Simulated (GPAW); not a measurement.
# Bands by layer and vacuum level of bilayer AB-type graphene

Aim: the bands that angle-resolved photoemission would see on bilayer AB-type graphene, and the vacuum level.

From the literature, measured:
- Work function, as-grown bilayer on CuNi(111): 4.4 eV (UPS, He I; as-grown CVD bilayer on single-crystal CuNi(111); Bilayer on CuNi(111) metal; substrate doping or interface dipole may shift the work function from the free-standing value). “Chemically Induced Transformation of CVD-Grown Bilayer Graphene into Single Layer Diamond”, 2019, arxiv:1901.02131.
- Core-level shift, C 1s shift of bilayer relative to monolayer: -160 meV (synchrotron scanning photoelectron microscopy; exfoliated bilayer against CVD monolayer, both suspended; Difference of binding energies from different spots; lay 1L value has 0.05 eV uncertainty). “Intrinsic core level photoemission of suspended graphene”, 2018, arxiv:1807.11870.
- Work function, 2 ML region (tentatively 3x3-like interface): 4.42 eV (threshold X-PEEM, erfc fit, Schottky corrected; furnace (CCS) grown on 6H-SiC(000-1), 2 ML region; local region on SiC; value depends on interface chemical state and charge transfer; interface assignment tentative; Schottky-corrected threshold). “Microscopic correlation between chemical and electronic states in epitaxial graphene on SiC(000-1)”, 2011, arxiv:1104.1359.

Calculated with GPAW 26.7.0; DFT, LDA, PAW datasets of GPAW, plane waves, scalar-relativistic.

**1. Set-up**

Symmetry: R-3m, No. 166, trigonal system. The conventional cell has a = 2.460 Å, b = 2.460 Å, c = 53.500 Å, α = 90.00°, β = 90.00°, γ = 120.00°. C has 3 C at 1.42 Å nearest. Nearest to C lie 3 C at 1.42 Å. Nearest to C lie 3 C at 1.42 Å.

Coordinates:

```xyz
8
Lattice="1.2300 0.7101 17.8333 -1.2300 0.7101 17.8333 0.0000 -1.4203 17.8333" Properties=species:S:1:pos:R:3 pbc="T T T"
C     0.0000    0.0000   33.9725
C     0.0000    0.0000   19.5275
C     0.0000    0.0000   51.8415
C     0.0000    0.0000    1.6585
C     0.0000    0.0000   48.4710
C     0.0000    0.0000    5.0290
C     0.0000    0.0000   40.7135
C     0.0000    0.0000   12.7865
```

**2. The crystal that the slab is cut from**

The crystal itself, as given and without relaxation, is the reference for what the surface changes.

run.py reads:

```python
import json
import numpy as np
from ase import Atoms
from ase.parallel import paropen
from gpaw import GPAW, PW, FermiDirac, Mixer, MixerDif, setup_paths

atoms = Atoms(['C', 'C', 'C', 'C', 'C', 'C', 'C', 'C'],
              cell=[[1.23, 0.710141, 17.833333], [-1.23, 0.710141, 17.833333], [0.0, -1.420282, 17.833333]],
              scaled_positions=[[0.635, 0.635, 0.635], [0.365, 0.365, 0.365], [0.969, 0.969, 0.969], [0.031, 0.031, 0.031], [0.906, 0.906, 0.906], [0.094, 0.094, 0.094], [0.761, 0.761, 0.761], [0.239, 0.239, 0.239]],
              pbc=(True, True, True))
params = dict(mode=PW(500),
              xc='LDA',
              kpts={'size': (18, 18, 18), 'gamma': True},
              occupations=FermiDirac(0.05),
              nbands=-12,
              maxiter=200,
              txt='gs.txt')
atoms.calc = calc = GPAW(**params)
atoms.get_potential_energy()
ef = calc.get_fermi_level()
nk, ns = len(calc.get_ibz_k_points()), calc.get_number_of_spins()
out = dict(free=atoms.get_potential_energy(force_consistent=True), ef=ef, nel=calc.get_number_of_electrons(), cell=atoms.cell[:], frac=atoms.get_scaled_positions(wrap=False),
           eig=[[calc.get_eigenvalues(k, s) for k in range(nk)] for s in range(ns)], forces=atoms.get_forces(apply_constraint=False))
out['site_potential'] = calc.get_atomic_electrostatic_potentials()
dense = calc.fixed_density(kpts={'size': (22, 22, 22), 'gamma': True}, txt='dos.txt')
out['eig_dense'] = [[dense.get_eigenvalues(k, s) for k in range(len(dense.get_ibz_k_points()))] for s in range(ns)]
dos = dense.dos(shift_fermi_level=False)
e = ef + np.arange(-30, 12, 0.05)
out['e'], out['dos'] = e - ef, dos.raw_dos(e, width=0.1)
with paropen('out.json', 'w') as f:
    json.dump(out, f, default=lambda a: a.tolist())
```

Started as:

```
OMP_NUM_THREADS=1 mpirun -n 4 gpaw python run.py > run.log
```

Numbers of over 12 decimals in the logs are rounded to 6 here.

Log:

```text
__  _  _
 | _ |_)|_||  |
 |__||  | ||/\| - 26.7.0

units:  Angstrom and eV
cores:  4
OpenMP: True

Versions:

Paths:

Git-hashes:

OMP_NUM_THREADS: 1

Environment variables:
  GPAW_CPUPY:          False
  GPAW_DEBUG:          False
  GPAW_MPI_BACKEND:    cgpaw
  GPAW_MPI_OPTIONS:    None
  GPAW_NO_C_EXTENSION: False
  GPAW_NO_GPU_MPI:     False
  GPAW_TRACE:          False
  GPAW_USE_GPUS:       False

Input parameters:
  mode=PW(ecut=500.0),
  kpts=MonkhorstPack(size=(18, 18, 18), gamma=True),
  maxiter=200,
  nbands=-12,
  occupations=Occupations(name='fermi-dirac', width=0.05, fixmagmom=False),
  xc=XC(name='LDA')

Diagonalizing LCAO Hamiltonian
Converting LCAO to pw mode
```

The job ended after 15 min (4 MPI ranks of Arm Neoverse V1, shared host).

The run was cut off at its time limit.

**3. Relaxing the atoms**

System of this step: C. The cell holds 4 atoms: 4 C. Cell: a = 2.460 Å, b = 2.460 Å, c = 18.388 Å, α = 90.0°, β = 90.0°, γ = 120.0°. It derives from C. How the cell was made: sheets cut from a layered crystal; 2 sheets. Regions: L1, 2 atoms (2 C); L2, 2 atoms (2 C). Vacuum lies along c.

The cut or typed positions aren't at rest, and spectra shift with geometry, so the relaxation comes first.

run.py reads:

```python
import json
import numpy as np
from ase import Atoms
from ase.parallel import paropen
from gpaw import GPAW, PW, FermiDirac, Mixer, MixerDif, setup_paths
from ase.constraints import FixAtoms
from ase.optimize import BFGS

atoms = Atoms(['C', 'C', 'C', 'C'],
              cell=[[2.46, 0.0, 0.0], [-1.23, 2.130422, 0.0], [0.0, 0.0, 18.388333]],
              scaled_positions=[[0.666667, 0.333333, 0.592133], [0.0, 0.0, 0.591163], [0.333333, 0.666667, 0.409807], [0.0, 0.0, 0.407867]],
              pbc=(True, True, True))
params = dict(mode=PW(500),
              xc='LDA',
              kpts={'size': (18, 18, 1), 'gamma': True},
              occupations=FermiDirac(0.05),
              nbands=-8,
              maxiter=200,
              txt='gs.txt',
              mixer=Mixer(0.05, 8, 80))
atoms.calc = calc = GPAW(**params)
opt = BFGS(atoms, trajectory='relax.traj', logfile='relax.log')
done = opt.run(fmax=0.03, steps=45)
atoms.get_potential_energy()
ef = calc.get_fermi_level()
nk, ns = len(calc.get_ibz_k_points()), calc.get_number_of_spins()
out = dict(free=atoms.get_potential_energy(force_consistent=True), ef=ef, nel=calc.get_number_of_electrons(), cell=atoms.cell[:], frac=atoms.get_scaled_positions(wrap=False),
           eig=[[calc.get_eigenvalues(k, s) for k in range(nk)] for s in range(ns)], forces=atoms.get_forces(apply_constraint=False), done=bool(done))
out['v'] = calc.get_electrostatic_potential().mean(axis=(0, 1))
with paropen('out.json', 'w') as f:
    json.dump(out, f, default=lambda a: a.tolist())
```

Log:

```text
__  _  _
 | _ |_)|_||  |
 |__||  | ||/\| - 26.7.0

units:  Angstrom and eV
cores:  4
OpenMP: True

Versions:

Paths:

Git-hashes:

OMP_NUM_THREADS: 1

Environment variables:
  GPAW_CPUPY:          False
  GPAW_DEBUG:          False
  GPAW_MPI_BACKEND:    cgpaw
  GPAW_MPI_OPTIONS:    None
  GPAW_NO_C_EXTENSION: False
  GPAW_NO_GPU_MPI:     False
  GPAW_TRACE:          False
  GPAW_USE_GPUS:       False

Input parameters:
  mode=PW(ecut=500.0),
  kpts=MonkhorstPack(size=(18, 18, 1), gamma=True),
  maxiter=200,
  mixer=Pulay(name='pulay', nmaxold=8, beta=0.05, weight=80, sigma=0.015, g_ss=None),
  nbands=-8,
  occupations=Occupations(name='fermi-dirac', width=0.05, fixmagmom=False),
  xc=XC(name='LDA')

Diagonalizing LCAO Hamiltonian
Converting LCAO to pw mode

       C   C

       CC

Atoms  # Å, Bohr magnetons
|   | symbol |         x |        y |         z |    initial magnetic moments |
|---|--------|-----------|----------|-----------|-----------------------------|
| 0 |      C |  1.230001 | 0.710140 | 10.888339 | ( 0.0000,  0.0000,  0.0000) |
| 1 |      C |  0.000000 | 0.000000 | 10.870502 | ( 0.0000,  0.0000,  0.0000) |
| 2 |      C | -0.000001 | 1.420282 |  7.535668 | ( 0.0000,  0.0000,  0.0000) |
| 3 |      C |  0.000000 | 0.000000 |  7.499994 | ( 0.0000,  0.0000,  0.0000) |

Unit cell  # Å
| periodic |         x |        y |         z |   lengths |     angles |
|----------|-----------|----------|-----------|-----------|------------|
|      yes |  2.460000 | 0.000000 |  0.000000 |  2.460000 |  90.000000 |
|      yes | -1.230000 | 2.130422 |  0.000000 |  2.460000 |  90.000000 |
|      yes |  0.000000 | 0.000000 | 18.388333 | 18.388333 | 120.000006 |

Number of symmetries: 1
Symmetry operations  # r_c * U_cc + t_c -> r_c
|   | kind |            matrix            |
|---|------|------------------------------|
| 0 |  E   |  1, 0, 0,  0, 1, 0,  0, 0, 1 |

BZ-sampling:
  Number of BZ points: 324
  Number of IBZ points: 164

  Monkhorst-Pack size: [18, 18, 1]
  Monkhorst-Pack shift: [0.027778, 0.027778, 0.0]

K-points  # in reciprocal-cell coordinates
|     |                                coordinates |     weight |
|-----|--------------------------------------------|------------|
|   0 | ( -0.00000000,  -0.00000000,   0.00000000) | 0.00308642 |
|   1 | ( -0.00000000,   0.05555556,   0.00000000) | 0.00617284 |
|   2 | ( -0.00000000,   0.11111111,   0.00000000) | 0.00617284 |
|   3 | ( -0.00000000,   0.16666667,   0.00000000) | 0.00617284 |
|   4 | ( -0.00000000,   0.22222222,   0.00000000) | 0.00617284 |
|   5 | ( -0.00000000,   0.27777778,   0.00000000) | 0.00617284 |
|   6 | ( -0.00000000,   0.33333333,   0.00000000) | 0.00617284 |
|   7 | ( -0.00000000,   0.38888889,   0.00000000) | 0.00617284 |
|   8 | ( -0.00000000,   0.44444444,   0.00000000) | 0.00617284 |
|   9 | ( -0.00000000,   0.50000000,   0.00000000) | 0.00308642 |
| ... |                                            |            |
| 163 | (  0.50000000,   0.50000000,   0.00000000) | 0.00308642 |

Plane wave coefficients: 2497
Cutoff: 500.0 eV

Spin-components: 1 (collinear spins)
Bands:           16
Projectors:      20
Spin-degeneracy: 2
Datatype:        complex128

  Storage: CPU
  Wave functions: 104_834_048 bytes (26_208_512 per core)
  Projectors: 117_938_304 bytes (29_484_576 per core)

Parallelization:
  kpt:    4
  domain: 1
  band:   1

Density:
  Valence electrons: 16.0
  Components: 1
  Grid points: [14 14 96]
  Charge: 0.0  # |e|

Potential:
  Grid points: [14 14 96]

species:
  C:
    name:    Carbon
    Z:       6.0
    valence: 4
    core:    2
    charge:  0.0  # [|e|]
    file:    C.LDA.gz
    compensation charges:
      type: gauss
      rc: 0.20  # [Å]
      lmax: 2
    cutoffs:
      filter: 1.14  # [Å]
      core: 1.14  # [Å]
    projectors
    | kind |    occ | energy [eV] | rcut [Å] |
    |------|--------|-------------|----------|
    |   2s |  2.000 |     -13.639 |    0.635 |
    |   2p |  2.000 |      -5.414 |    0.635 |
    |    s |        |      13.573 |    0.635 |
    |    p |        |      21.797 |    0.635 |
    |    d |        |       0.000 |    0.635 |

    Using partial waves for C as LCAO basis

Reference energy: -4075.210151  # eV

eigensolver:
  PPCG
  Converge bands: occupied
  niter=2

density mixing:
  Pulay-Mixer
  Linear mixing parameters: 0.05
  Old densities: 8
  Fourier metric: weight=80, sigma=0.015

occupation numbers:
  Fermi-Dirac:
    width: 0.0500  # eV

poisson solver:
  ecut: 4000.0  # eV

xc functional:
  name: None

Initialization done in: 1.613 s

convergence criteria:
- Maximum [total energy] change in last 3 cyles: 0.0005 eV / valence electron
- Maximum integral of absolute [dens]ity change: 0.0001 electrons / valence electron
- Maximum integral of absolute [eigenst]ate change: 4e-08 eV^2 / valence electron
maximum number of iterations: 200

SCF iterations
|iter     |     time |      energy | eigst |  dens |
|---------|----------|-------------|-------|-------|
|iter:   1|       0s |  -42.697723 | +0.62 |       |
|iter:   2|       2s |  -42.420465 | -0.99 | -0.74 |
|iter:   3|       5s |  -40.472725 | -0.70 | -0.77 |
|iter:   4|       7s |  -40.390926 | -2.08 | -1.47 |
|iter:   5|      10s |  -40.408360 | -2.63 | -1.52 |
|iter:   6|      12s |  -40.399821 | -2.89 | -1.93 |
|iter:   7|      14s |  -40.398246 | -3.74 | -2.22 |
|iter:   8|      16s |  -40.398214c| -5.21 | -2.99 |
|iter:   9|      19s |  -40.398236c| -5.87 | -3.18 |
|iter:  10|      21s |  -40.398231c| -6.39 | -3.42 |
|iter:  11|      23s |  -40.398234c| -7.06 | -3.66 |
|iter:  12|      26s |  -40.398234c| -7.60c| -4.11c|

Converged in 12 steps
SCF loop duration: 27.660 s (2.305 s/step)
Energy contributions relative to reference atoms: (reference = -4075.210151)

Energy contributions:
  Kinetic:          36.891898
  Coulomb:         -37.496084
  Zero:              0.039614
  External:          0.000000
  Xc:              -39.833229
  Entropy:          -0.000866
  Spinorbit:         0.000000
  ----------------------------
  Free energy:     -40.398667
  Extrapolated:    -40.398234

dipole moment: (-4.859998, -8.417117, -0.000211)  # |e|*Ang

Fermi level: -0.725
Eigenvalues  # (at kpt = [-0.000, -0.000, 0.000])
| band index |      eig [eV] | occ [0-2] |
|------------|---------------|-----------|
|          0 |       -20.143 |     2.000 |
|          1 |       -19.985 |     2.000 |
|          2 |        -8.893 |     2.000 |
|          3 |        -7.883 |     2.000 |
|          4 |        -3.734 |     2.000 |
|          5 |        -3.734 |     2.000 |
|          6 |        -3.723 |     2.000 |
|          7 |        -3.723 |     2.000 |
|          8 |         2.761 |     0.000 |
|          9 |         3.330 |     0.000 |
|         10 |         4.020 |     0.000 |
|         11 |         5.555 |     0.000 |
|         12 |         5.738 |     0.000 |
|         13 |         7.596 |     0.000 |
|         14 |         7.596 |     0.000 |
|         15 |         7.624 |     0.000 |

Gap: 0.010 eV
Transition (v -> c):
  (s=0, k=114, n=7, [0.33, 0.33, 0.00]) -> (s=0, k=114, n=8, [0.33, 0.33, 0.00])
No difference between direct/indirect transitions

Forces  # eV/Ang
|        x |        y |        z |
|----------|----------|----------|
| -0.00006 |  0.00004 | -0.31219 |  # C    0
|  0.00007 | -0.00004 |  0.30210 |  # C    1
|  0.00007 | -0.00004 | -0.63526 |  # C    2
| -0.00005 |  0.00003 |  0.64399 |  # C    3

Force computation time: 0.225  # s

       C   C

       CC

Atoms  # Å, Bohr magnetons
|   | symbol |         x |         y |         z |    initial magnetic moments |
|---|--------|-----------|-----------|-----------|-----------------------------|
| 0 |      C |  1.230000 |  0.710140 | 10.883879 | ( 0.0000,  0.0000,  0.0000) |
| 1 |      C |  0.000001 | -0.000001 | 10.874818 | ( 0.0000,  0.0000,  0.0000) |
| 2 |      C | -0.000000 |  1.420281 |  7.526592 | ( 0.0000,  0.0000,  0.0000) |
| 3 |      C | -0.000001 |  0.000000 |  7.509194 | ( 0.0000,  0.0000,  0.0000) |

Unit cell  # Å
| periodic |         x |        y |         z |   lengths |     angles |
|----------|-----------|----------|-----------|-----------|------------|
|      yes |  2.460000 | 0.000000 |  0.000000 |  2.460000 |  90.000000 |
|      yes | -1.230000 | 2.130422 |  0.000000 |  2.460000 |  90.000000 |
|      yes |  0.000000 | 0.000000 | 18.388333 | 18.388333 | 120.000006 |

Initialization done in: 0.348 s

convergence criteria:
- Maximum [total energy] change in last 3 cyles: 0.0005 eV / valence electron
- Maximum integral of absolute [dens]ity change: 0.0001 electrons / valence electron
- Maximum integral of absolute [eigenst]ate change: 4e-08 eV^2 / valence electron
maximum number of iterations: 200

SCF iterations
|iter     |     time |      energy | eigst |  dens |
|---------|----------|-------------|-------|-------|
|iter:   1|      28s |  -40.409061 | -2.82 |       |
|iter:   2|      30s |  -40.409041 | -4.77 | -3.17 |
|iter:   3|      33s |  -40.408975c| -5.86 | -3.24 |
|iter:   4|      35s |  -40.408972c| -7.44c| -3.46 |
|iter:   5|      38s |  -40.408958c| -6.47 | -3.48 |
|iter:   6|      40s |  -40.408957c| -7.58c| -3.74 |
|iter:   7|      42s |  -40.408956c| -7.36 | -3.93 |
|iter:   8|      45s |  -40.408956c| -7.83c| -4.26c|

Converged in 8 steps
SCF loop duration: 18.477 s (2.310 s/step)
Energy contributions relative to reference atoms: (reference = -4075.210151)

Energy contributions:
  Kinetic:          36.927603
  Coulomb:         -37.527722
  Zero:              0.039585
  External:          0.000000
  Xc:              -39.847988
  Entropy:          -0.000866
  Spinorbit:         0.000000
  ----------------------------
  Free energy:     -40.409389
  Extrapolated:    -40.408956

dipole moment: (-0.000015, -0.000003, -0.000211)  # |e|*Ang

Fermi level: -0.723
Eigenvalues  # (at kpt = [-0.000, -0.000, 0.000])
| band index |      eig [eV] | occ [0-2] |
|------------|---------------|-----------|
[...]
Gap: 0.004 eV
Transition (v -> c):
  (s=0, k=114, n=7, [0.33, 0.33, 0.00]) -> (s=0, k=114, n=8, [0.33, 0.33, 0.00])
No difference between direct/indirect transitions

Forces  # eV/Ang
|        x |        y |        z |
|----------|----------|----------|
|  0.00003 | -0.00002 | -0.15618 |  # C    0
| -0.00004 |  0.00002 |  0.14421 |  # C    1
| -0.00003 |  0.00001 | -0.30753 |  # C    2
|  0.00003 | -0.00002 |  0.32177 |  # C    3

Force computation time: 0.243  # s

       C   C

       CC

Atoms  # Å, Bohr magnetons
|   | symbol |         x |         y |         z |    initial magnetic moments |
|---|--------|-----------|-----------|-----------|-----------------------------|
| 0 |      C |  1.230001 |  0.710140 | 10.879490 | ( 0.0000,  0.0000,  0.0000) |
| 1 |      C | -0.000000 |  0.000000 | 10.878870 | ( 0.0000,  0.0000,  0.0000) |
| 2 |      C | -0.000001 |  1.420282 |  7.517951 | ( 0.0000,  0.0000,  0.0000) |
| 3 |      C |  0.000000 | -0.000000 |  7.518236 | ( 0.0000,  0.0000,  0.0000) |

Unit cell  # Å
| periodic |         x |        y |         z |   lengths |     angles |
|----------|-----------|----------|-----------|-----------|------------|
|      yes |  2.460000 | 0.000000 |  0.000000 |  2.460000 |  90.000000 |
|      yes | -1.230000 | 2.130422 |  0.000000 |  2.460000 |  90.000000 |
|      yes |  0.000000 | 0.000000 | 18.388333 | 18.388333 | 120.000006 |

Initialization done in: 0.360 s

convergence criteria:
- Maximum [total energy] change in last 3 cyles: 0.0005 eV / valence electron
- Maximum integral of absolute [dens]ity change: 0.0001 electrons / valence electron
- Maximum integral of absolute [eigenst]ate change: 4e-08 eV^2 / valence electron
maximum number of iterations: 200

SCF iterations
|iter     |     time |      energy | eigst |  dens |
|---------|----------|-------------|-------|-------|
|iter:   1|      47s |  -40.412431c| -2.85 |       |
|iter:   2|      50s |  -40.412444c| -4.83 | -3.30 |
|iter:   3|      52s |  -40.412436c| -6.26 | -3.35 |
|iter:   4|      55s |  -40.412436c| -7.57c| -3.56 |
|iter:   5|      57s |  -40.412435c| -7.11 | -3.61 |
|iter:   6|      58s |  -40.412435c| -7.80c| -4.17c|

Converged in 6 steps
SCF loop duration: 12.943 s (2.157 s/step)
Energy contributions relative to reference atoms: (reference = -4075.210151)

Energy contributions:
  Kinetic:          36.936313
  Coulomb:         -37.535332
  Zero:              0.039576
  External:          0.000000
  Xc:              -39.852558
  Entropy:          -0.000866
  Spinorbit:         0.000000
  ----------------------------
  Free energy:     -40.412868
  Extrapolated:    -40.412435

dipole moment: (-0.000009, -0.000038, -0.000218)  # |e|*Ang

Fermi level: -0.722
Eigenvalues  # (at kpt = [-0.000, -0.000, 0.000])
| band index |      eig [eV] | occ [0-2] |
|------------|---------------|-----------|
[...]
|          8 |         2.768 |     0.000 |
|          9 |         3.332 |     0.000 |
|         10 |         4.023 |     0.000 |
|         11 |         5.557 |     0.000 |
|         12 |         5.747 |     0.000 |
|         13 |         7.597 |     0.000 |
|         14 |         7.598 |     0.000 |
|         15 |         7.624 |     0.000 |

Gap: 0.001 eV
Transition (v -> c):
  (s=0, k=114, n=7, [0.33, 0.33, 0.00]) -> (s=0, k=114, n=8, [0.33, 0.33, 0.00])
No difference between direct/indirect transitions

Forces  # eV/Ang
|        x |        y |        z |
|----------|----------|----------|
| -0.00008 |  0.00005 | -0.00795 |  # C    0
|  0.00007 | -0.00004 | -0.00555 |  # C    1
|  0.00006 | -0.00003 |  0.00036 |  # C    2
| -0.00006 |  0.00003 |  0.00808 |  # C    3

Force computation time: 0.254  # s

timing:  # [seconds]
  Total:  62.219  # ━━━━━━━━━━━━━━━━━━━━━━━━━━━━━━━━━━━━━━━━━━━━━━━━━━━━━━━━━
  Init:    1.143  # ━
  SCF:    59.080  # ━━━━━━━━━━━━━━━━━━━━━━━━━━━━━━━━━━━━━━━━━━━━━━━━━━━━━━
  Forces:  0.722  # ╸
  Move:    0.707  # ╸

Max RSS: 216.031  # MiB
```

Wall time 64 s (4 MPI ranks).

(Part 1 of 3 ends here.)

[Logs are printed without paths, hosts, clocks, repeated set-up lines and the standing remarks that a program may print on its own settings, such as how far it seeks lower states.]

[Hosts, paths, dates, database ids (printed as entryN), source tags and the programs' standing remarks are cut or masked in the printed files.]

[Maps of the electrostatic potential energy from the unnamed code leave out the sawtooth potential of an applied field or a dipole correction, so their vacuum need not be flat; work functions include it.]
